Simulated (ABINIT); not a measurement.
# AlP (P6_3mc): G0W0 in ABINIT against the bands in the screening

Aim: move the bands in the screening of a G0W0 run on AlP (P6_3mc) over a wide range.

Calculated with ABINIT 10.8.3; LDA and many-body steps on it, plane waves.

## Step 1: Set-up

The structure is hexagonal, space group P6_3mc (No. 186). The conventional cell has a = 3.863 Å, b = 3.863 Å, c = 6.341 Å, α = 90.00°, β = 90.00°, γ = 120.00°. Nearest to Al lie 4 P at 2.37 to 2.38 Å. P has 4 Al at 2.37 to 2.38 Å nearest. Farther neighbours are not listed.

The cell and positions are those that the Materials Project relaxed with its own functionals (PBE, PBE+U or r2SCAN), kept fixed. This is not the form that AlP usually takes at ambient conditions.

## Step 2: Screening, 3×3×2 mesh, 16 bands, screening to 106.1 eV

This step: ABINIT 10.8.3; RPA screening on LDA, plane waves, norm-conserving pseudopotentials.

The RPA dielectric matrix is built and inverted for each q.

File run.abi:

```
acell 3*1.0 Angstrom
rprim 
  3.863482788917 0.000000000021 0.000000000000
  -1.931741394477 3.345874242275 0.000000000000
  0.000000000000 0.000000000000 6.341443150000
ntypat 2
znucl 13 15
natom 4
typat 1 1 2 2
xred 
  0.333333333333 0.666666666667 0.000069000000
  0.666666666667 0.333333333333 0.500069000000
  0.333333333333 0.666666666667 0.374931000000
  0.666666666667 0.333333333333 0.874931000000
pp_dirpath "pseudos"
pseudos "Al.upf, P.upf"
ecut 18
ngkpt 3 3 2
nshiftk 1
shiftk 0 0 0
kptopt 1
chksymbreak 0
istwfk *1
occopt 1
irdwfk 1
optdriver 3
nband 16
ecuteps 3.9
inclvkb 2
awtr 1
symchi 1
indata_prefix "in"
outdata_prefix "out"
tmpdata_prefix "tmp"
```

The run is started by

```
OMP_NUM_THREADS=1 mpirun -n 4 abinit run.abi > log
```

The program printed:

```text
.Version 10.8.3 of ABINIT. v10.8.2 released Aug 2026.

 Symmetries : space group P6_3 m c (#186); Bravais hP (primitive hexag.)
[... echo of the input left out ...]
== DATASET  1 ==================================================================
-   mpi_nproc: 4, omp_nthreads: 1 (-1 if OMP is not activated)

--- !DatasetInfo
iteration_state: {dtset: 1, }
dimensions: {natom: 4, nkpt: 6, mband: 16, nsppol: 1, nspinor: 1, nspden: 1, mpw: 2040, }
cutoff_energies: {ecut:  18.0, pawecutdg:  -1.0, }
electrons: {nelect:   1.60000000E+01, charge:   0.00000000E+00, occopt:   1.00000000E+00, tsmear:   1.00000000E-02, }

 SCREENING: Calculation of the susceptibility and dielectric matrices

 Based on a program developped by R.W. Godby, V. Olevano, G. Onida, and L. Reining.
 Incorporated in ABINIT by V. Olevano, G.-M. Rignanese, and M. Torrent.
.Using double precision arithmetic ; gwpc =  8

[... cell and pseudopotentials left out ...]
--------------------------------------------------------------------------------

 ==== K-mesh for the wavefunctions ====
 Number of points in the irreducible wedge :     6
[... list of points left out ...]
 Together with 12 symmetry operations and time-reversal symmetry
 yields    18 points in the full Brillouin Zone.

 ==== Q-mesh for the screening function ====
 Number of points in the irreducible wedge :     6
[... list of points left out ...]
 Together with 12 symmetry operations and time-reversal symmetry
 yields    18 points in the full Brillouin Zone.

 setmesh: FFT mesh size selected  =    18x   18x   36
          total number of points  =        11664

 vcoul_init : cutoff-mode = AUXILIARY_FUNCTION
 q-points for optical limit:   1
     1)      0.000010    0.000020    0.000030

- screening: taking advantage of time-reversal symmetry
- Maximum band index for partially occupied states nbvw = 8
- Remaining bands to be divided among processors   nbcw = 8
- Number of bands treated by each node ~2

 Number of electrons calculated from density =   16.0000; Expected =   16.0000
 average of density, n =  0.028923
 r_s =    2.0209
 omega_plasma =   16.4051 [eV]

 calculating chi0 at frequencies [eV] :
  1    0.000000E+00    0.000000E+00
  2    0.000000E+00    1.640510E+01

--------------------------------------------------------------------------------
  q-point number  1        q = ( 0.000000, 0.000000, 0.000000) [r.l.u.]
--------------------------------------------------------------------------------
[... chi0 elements left out ...]
 For q-point:  0.000010 0.000020 0.000030
  dielectric constant =  11.7097
  dielectric constant without local fields =  13.4048

  Average fulfillment of the sum rule on Im[epsilon] for q-point    1 :     24.92  [%]
[... wings left out ...]
  q-point number  2        q = ( 0.333333, 0.000000, 0.000000) [r.l.u.]
--------------------------------------------------------------------------------
[... chi0 elements left out ...]
  Average fulfillment of the sum rule on Im[epsilon] for q-point    2 :     37.41  [%]

 [... 4 further q-points ...]
```

Elapsed: 2.2 s, on 4 MPI ranks of Arm Neoverse V2, shared host; peak memory 0.09 GiB; 8.5 s of CPU time.

Numbers from this step:

| Quantity | Value |
| --- | --- |
| ε∞ with local fields, on this mesh, along the program's q direction | 11.71 |
| the same without local fields | 13.40 |
| plasma frequency | 16.41 eV |
| plane waves in the screening matrix | 197 |

Local fields lower ε∞ by 13 %. On a Γ-centred mesh this coarse the value itself is usually too large, while a short band sum pulls it down.

## Step 3: 16 bands

This step: G0W0 on LDA, plane waves, norm-conserving pseudopotentials.

run.abi: that of step 2 with these lines changed.

```diff
@@ -25,8 +25,17 @@
 irdwfk 1
-optdriver 3
-nband 16
+optdriver 4
+nband 55
+gwcalctyp 0
+ecutsigx 18
+symsigma 1
+nkptgw 2
+kptgw 
+  0.0000000000 0.0000000000 0.0000000000
+  0.3333333333 0.3333333333 0.0000000000
+bdgw 
+  7 10
+  6 11
 ecuteps 3.9
-inclvkb 2
-awtr 1
-symchi 1
+irdscr 1
+ppmodel 1
 indata_prefix "in"
```

The program printed:

```text
.Version 10.8.3 of ABINIT. v10.8.2 released Aug 2026.

 Symmetries : space group P6_3 m c (#186); Bravais hP (primitive hexag.)
[... echo of the input left out ...]
== DATASET  1 ==================================================================
-   mpi_nproc: 4, omp_nthreads: 1 (-1 if OMP is not activated)

--- !DatasetInfo
iteration_state: {dtset: 1, }
dimensions: {natom: 4, nkpt: 6, mband: 55, nsppol: 1, nspinor: 1, nspden: 1, mpw: 2040, }
cutoff_energies: {ecut:  18.0, pawecutdg:  -1.0, }
electrons: {nelect:   1.60000000E+01, charge:   0.00000000E+00, occopt:   1.00000000E+00, tsmear:   1.00000000E-02, }

 SIGMA: Calculation of the GW corrections

 Based on a program developped by R.W. Godby, V. Olevano, G. Onida, and L. Reining.
 Incorporated in ABINIT by V. Olevano, G.-M. Rignanese, and M. Torrent.
.Using double precision arithmetic ; gwpc =  8

[... cell and pseudopotentials left out ...]
--------------------------------------------------------------------------------

 ==== K-mesh for the wavefunctions ====
 Number of points in the irreducible wedge :     6
[... list of points left out ...]
 Together with 12 symmetry operations and time-reversal symmetry
 yields    18 points in the full Brillouin Zone.

 ==== Q-mesh for screening function ====
 Number of points in the irreducible wedge :     6
[... list of points left out ...]
 Together with 12 symmetry operations and time-reversal symmetry
 yields    18 points in the full Brillouin Zone.

 vcoul_init : cutoff-mode = AUXILIARY_FUNCTION
 q-points for optical limit:   1
     1)      0.000010    0.000020    0.000030
 setmesh: FFT mesh size selected  =    27x   27x   48
          total number of points  =        34992

 Number of electrons calculated from density =   16.0000; Expected =   16.0000
 average of density, n =  0.028923
 r_s =    2.0209
 omega_plasma =   16.4051 [eV]

 === KS Band Gaps ===
  >>>> For spin  1
   Minimum direct gap =   2.2566 [eV], located at k-point      :   0.0000  0.0000  0.0000
   Fundamental gap    =   2.1020 [eV], Top of valence bands at :   0.0000  0.0000  0.0000
                                       Bottom of conduction at :   0.3333  0.3333  0.0000
 SIGMA fundamental parameters:
 PLASMON POLE MODEL  1
 number of plane-waves for SigmaX                 1985
 number of plane-waves for SigmaC and W            197
 number of plane-waves for wavefunctions          1985
 number of bands                                    55
 number of independent spin polarizations            1
 number of spinorial components                      1
 number of k-points in IBZ                           6
 number of q-points in IBZ                           6
 number of symmetry operations                      12
 number of k-points in BZ                           18
 number of q-points in BZ                           18
 number of frequencies for dSigma/dE                 9
 frequency step for dSigma/dE [eV]                0.25
 number of omega for Sigma on real axis              0
 max omega for Sigma on real axis  [eV]           0.00
 zcut for avoiding poles [eV]                     0.10

 EPSILON^-1 parameters (SCR file):
 dimension of the eps^-1 matrix on file            197
 dimension of the eps^-1 matrix used               197
 number of plane-waves for wavefunctions          1985
 number of bands                                    16
 number of q-points in IBZ                           6
 number of frequencies                               2
 number of real frequencies                          1
 number of imag frequencies                          1

 matrix elements of self-energy operator (all in [eV])

 Perturbative Calculation

--- !SelfEnergy_ee
iteration_state: {dtset: 1, }
kpoint     : [   0.000,    0.000,    0.000, ]
spin       : 1
KS_gap     :    2.257
QP_gap     :    3.391
Delta_QP_KS:    1.134
data: !SigmaeeData |
     Band     E0 <VxcDFT>   SigX SigC(E0)      Z dSigC/dE  Sig(E)    E-E0       E
        7   4.125 -11.863 -14.118   2.225   0.775  -0.291 -11.887  -0.024   4.102
        8   4.125 -11.863 -14.118   2.225   0.775  -0.291 -11.887  -0.024   4.102
        9   6.382  -9.607  -5.102  -3.104   0.793  -0.261  -8.496   1.110   7.492
       10   7.173 -10.176  -5.506  -3.289   0.788  -0.269  -9.088   1.088   8.261

--- !SelfEnergy_ee
iteration_state: {dtset: 1, }
kpoint     : [   0.333,    0.333,    0.000, ]
spin       : 1
KS_gap     :    4.560
QP_gap     :    5.637
Delta_QP_KS:    1.077
data: !SigmaeeData |
     Band     E0 <VxcDFT>   SigX SigC(E0)      Z dSigC/dE  Sig(E)    E-E0       E
        6   1.501 -10.566 -13.352   2.694   0.756  -0.323 -10.635  -0.070   1.431
        7   1.501 -10.566 -13.352   2.694   0.756  -0.323 -10.635  -0.070   1.431
        8   1.667 -10.640 -13.428   2.624   0.760  -0.315 -10.764  -0.125   1.543
        9   6.227  -8.291  -4.201  -2.905   0.803  -0.245  -7.339   0.952   7.179
       10  10.133 -10.702  -5.455  -3.695   0.761  -0.314  -9.521   1.181  11.314
       11  10.133 -10.702  -5.455  -3.695   0.761  -0.314  -9.521   1.181  11.314

== END DATASET(S) ==============================================================
================================================================================

 -outvars: echo values of variables after computation  --------
           etotal      0.0000000000E+00
            nband          55
             nkpt           6
          spgroup         186
 [... the other variables as echoed above ...]

 Calculation completed.
```

Wall time 3.5 s (4 MPI ranks); peak memory 0.38 GiB; 14 s of CPU time.

This step gave:

```
G0W0 gap on the points computed              : 3.077 eV
starting gap on the mesh                     : 2.102 eV
k of the valence top                         : 0, 0, 0
k of the conduction bottom                   : 0.3333, 0.3333, 0
Z at the valence top                         : 0.775
Z at the conduction bottom                   : 0.803
least direct G0W0 gap on the computed points : 3.390 eV
```

## Step 4: Screening, 3×3×2 mesh, 18 bands, screening to 106.1 eV

This step: RPA screening on LDA, plane waves, norm-conserving pseudopotentials.

run.abi: that of step 3 with these lines changed.

```diff
@@ -25,17 +25,8 @@
 irdwfk 1
-optdriver 4
-nband 55
-gwcalctyp 0
-ecutsigx 18
-symsigma 1
-nkptgw 2
-kptgw 
-  0.0000000000 0.0000000000 0.0000000000
-  0.3333333333 0.3333333333 0.0000000000
-bdgw 
-  7 10
-  6 11
+optdriver 3
+nband 18
 ecuteps 3.9
-irdscr 1
-ppmodel 1
+inclvkb 2
+awtr 1
+symchi 1
 indata_prefix "in"
```

The program printed:

```text
.Version 10.8.3 of ABINIT. v10.8.2 released Aug 2026.

 Symmetries : space group P6_3 m c (#186); Bravais hP (primitive hexag.)
[... echo of the input left out ...]
== DATASET  1 ==================================================================
-   mpi_nproc: 4, omp_nthreads: 1 (-1 if OMP is not activated)

--- !DatasetInfo
iteration_state: {dtset: 1, }
dimensions: {natom: 4, nkpt: 6, mband: 18, nsppol: 1, nspinor: 1, nspden: 1, mpw: 2040, }
cutoff_energies: {ecut:  18.0, pawecutdg:  -1.0, }
electrons: {nelect:   1.60000000E+01, charge:   0.00000000E+00, occopt:   1.00000000E+00, tsmear:   1.00000000E-02, }

 SCREENING: Calculation of the susceptibility and dielectric matrices

 Based on a program developped by R.W. Godby, V. Olevano, G. Onida, and L. Reining.
 Incorporated in ABINIT by V. Olevano, G.-M. Rignanese, and M. Torrent.
.Using double precision arithmetic ; gwpc =  8

[... cell and pseudopotentials left out ...]
--------------------------------------------------------------------------------

 ==== K-mesh for the wavefunctions ====
 Number of points in the irreducible wedge :     6
[... list of points left out ...]
 Together with 12 symmetry operations and time-reversal symmetry
 yields    18 points in the full Brillouin Zone.

 ==== Q-mesh for the screening function ====
 Number of points in the irreducible wedge :     6
[... list of points left out ...]
 Together with 12 symmetry operations and time-reversal symmetry
 yields    18 points in the full Brillouin Zone.

 setmesh: FFT mesh size selected  =    18x   18x   36
          total number of points  =        11664

 vcoul_init : cutoff-mode = AUXILIARY_FUNCTION
 q-points for optical limit:   1
     1)      0.000010    0.000020    0.000030

- screening: taking advantage of time-reversal symmetry
- Maximum band index for partially occupied states nbvw = 8
- Remaining bands to be divided among processors   nbcw = 10
- Number of bands treated by each node ~2

 Number of electrons calculated from density =   16.0000; Expected =   16.0000
 average of density, n =  0.028923
 r_s =    2.0209
 omega_plasma =   16.4051 [eV]

 calculating chi0 at frequencies [eV] :
  1    0.000000E+00    0.000000E+00
  2    0.000000E+00    1.640510E+01

--------------------------------------------------------------------------------
  q-point number  1        q = ( 0.000000, 0.000000, 0.000000) [r.l.u.]
--------------------------------------------------------------------------------
[... chi0 elements left out ...]
 For q-point:  0.000010 0.000020 0.000030
  dielectric constant =  11.7339
  dielectric constant without local fields =  13.4864

  Average fulfillment of the sum rule on Im[epsilon] for q-point    1 :     29.25  [%]
[... wings left out ...]
  q-point number  2        q = ( 0.333333, 0.000000, 0.000000) [r.l.u.]
--------------------------------------------------------------------------------
[... chi0 elements left out ...]
  Average fulfillment of the sum rule on Im[epsilon] for q-point    2 :     43.85  [%]

 [... 4 further q-points ...]
```

Elapsed: 2.3 s, on 4 MPI ranks; peak memory 0.09 GiB; 8.9 s of CPU time.

Numbers from this step:

```
ε∞ with local fields, on this mesh, along the program's q direction : 11.73
the same without local fields                                       : 13.49
plasma frequency                                                    : 16.41 eV
plane waves in the screening matrix                                 : 197
```

## Step 5: 18 bands

The self-energy is evaluated for the states that the input lists, and the levels follow from it, in one-shot runs by the linearised quasiparticle equation.

This step: G0W0 on LDA, plane waves, norm-conserving pseudopotentials.

run.abi: that of step 4 with these lines changed.

```diff
@@ -25,8 +25,17 @@
 irdwfk 1
-optdriver 3
-nband 18
+optdriver 4
+nband 55
+gwcalctyp 0
+ecutsigx 18
+symsigma 1
+nkptgw 2
+kptgw 
+  0.0000000000 0.0000000000 0.0000000000
+  0.3333333333 0.3333333333 0.0000000000
+bdgw 
+  7 10
+  6 11
 ecuteps 3.9
-inclvkb 2
-awtr 1
-symchi 1
+irdscr 1
+ppmodel 1
 indata_prefix "in"
```

The program printed:

```text
.Version 10.8.3 of ABINIT. v10.8.2 released Aug 2026.

 Symmetries : space group P6_3 m c (#186); Bravais hP (primitive hexag.)
[... echo of the input left out ...]
== DATASET  1 ==================================================================
-   mpi_nproc: 4, omp_nthreads: 1 (-1 if OMP is not activated)

--- !DatasetInfo
iteration_state: {dtset: 1, }
dimensions: {natom: 4, nkpt: 6, mband: 55, nsppol: 1, nspinor: 1, nspden: 1, mpw: 2040, }
cutoff_energies: {ecut:  18.0, pawecutdg:  -1.0, }
electrons: {nelect:   1.60000000E+01, charge:   0.00000000E+00, occopt:   1.00000000E+00, tsmear:   1.00000000E-02, }

 SIGMA: Calculation of the GW corrections

 Based on a program developped by R.W. Godby, V. Olevano, G. Onida, and L. Reining.
 Incorporated in ABINIT by V. Olevano, G.-M. Rignanese, and M. Torrent.
.Using double precision arithmetic ; gwpc =  8

[... cell and pseudopotentials left out ...]
--------------------------------------------------------------------------------

 ==== K-mesh for the wavefunctions ====
 Number of points in the irreducible wedge :     6
[... list of points left out ...]
 Together with 12 symmetry operations and time-reversal symmetry
 yields    18 points in the full Brillouin Zone.

 ==== Q-mesh for screening function ====
 Number of points in the irreducible wedge :     6
[... list of points left out ...]
 Together with 12 symmetry operations and time-reversal symmetry
 yields    18 points in the full Brillouin Zone.

 vcoul_init : cutoff-mode = AUXILIARY_FUNCTION
 q-points for optical limit:   1
     1)      0.000010    0.000020    0.000030
 setmesh: FFT mesh size selected  =    27x   27x   48
          total number of points  =        34992

 Number of electrons calculated from density =   16.0000; Expected =   16.0000
[...]
number of omega for Sigma on real axis              0
 max omega for Sigma on real axis  [eV]           0.00
 zcut for avoiding poles [eV]                     0.10

 EPSILON^-1 parameters (SCR file):
 dimension of the eps^-1 matrix on file            197
 dimension of the eps^-1 matrix used               197
 number of plane-waves for wavefunctions          1985
 number of bands                                    18
 number of q-points in IBZ                           6
 number of frequencies                               2
 number of real frequencies                          1
 number of imag frequencies                          1

 matrix elements of self-energy operator (all in [eV])

 Perturbative Calculation

--- !SelfEnergy_ee
iteration_state: {dtset: 1, }
kpoint     : [   0.000,    0.000,    0.000, ]
spin       : 1
KS_gap     :    2.257
QP_gap     :    3.321
Delta_QP_KS:    1.064
data: !SigmaeeData |
     Band     E0 <VxcDFT>   SigX SigC(E0)      Z dSigC/dE  Sig(E)    E-E0       E
        7   4.125 -11.863 -14.118   2.220   0.773  -0.293 -11.890  -0.027   4.098
        8   4.125 -11.863 -14.118   2.220   0.773  -0.293 -11.890  -0.027   4.098
        9   6.382  -9.607  -5.102  -3.196   0.792  -0.263  -8.570   1.037   7.418
[...]
--- !SelfEnergy_ee
iteration_state: {dtset: 1, }
kpoint     : [   0.333,    0.333,    0.000, ]
spin       : 1
KS_gap     :    4.560
QP_gap     :    5.561
Delta_QP_KS:    1.002
data: !SigmaeeData |
     Band     E0 <VxcDFT>   SigX SigC(E0)      Z dSigC/dE  Sig(E)    E-E0       E
[...]
10  10.133 -10.702  -5.455  -3.802   0.762  -0.312  -9.601   1.101  11.234
       11  10.133 -10.702  -5.455  -3.802   0.762  -0.312  -9.601   1.101  11.234

== END DATASET(S) ==============================================================
================================================================================

 -outvars: echo values of variables after computation  --------
           etotal      0.0000000000E+00
            nband          55
             nkpt           6
          spgroup         186
 [... the other variables as echoed above ...]

 Calculation completed.
```

Wall time 3.4 s (4 MPI ranks); peak memory 0.38 GiB.

Numbers from this step:

- G0W0 gap on the points computed: 3.008 eV
- starting gap on the mesh: 2.102 eV
- k of the valence top: 0, 0, 0
- k of the conduction bottom: 0.3333, 0.3333, 0
- Z at the valence top: 0.773
- Z at the conduction bottom: 0.803
- least direct G0W0 gap on the computed points: 3.320 eV

The gap on the mesh goes from 2.10 eV to 3.01 eV, a correction of +0.91 eV.

[end of part 1 of 2]

[Paths, hosts, dates, memory and timing lines, banners, echoed tables and standing remarks are left out of the program output.]

[Logs are printed without paths, hosts, clocks, repeated set-up lines and the standing remarks that a program may print on its own settings, such as how far it seeks lower states.]

[Runs of the session that timed out or met a known fault of the program may be left out.]

[Hosts, paths, dates, database ids (printed as entryN), source tags and the programs' standing remarks are cut or masked in the printed files.]

[G0W0 gaps are taken among the corrected bands and points alone; a level outside them can change the order at an edge.]

[Where the unnamed code stands beside ABINIT at settings called matched, ABINIT's density can come from a denser mesh and the files from another edition; pairs whose starting gaps differed by over 0.03 eV were left out, so agreement reads better than it is.]
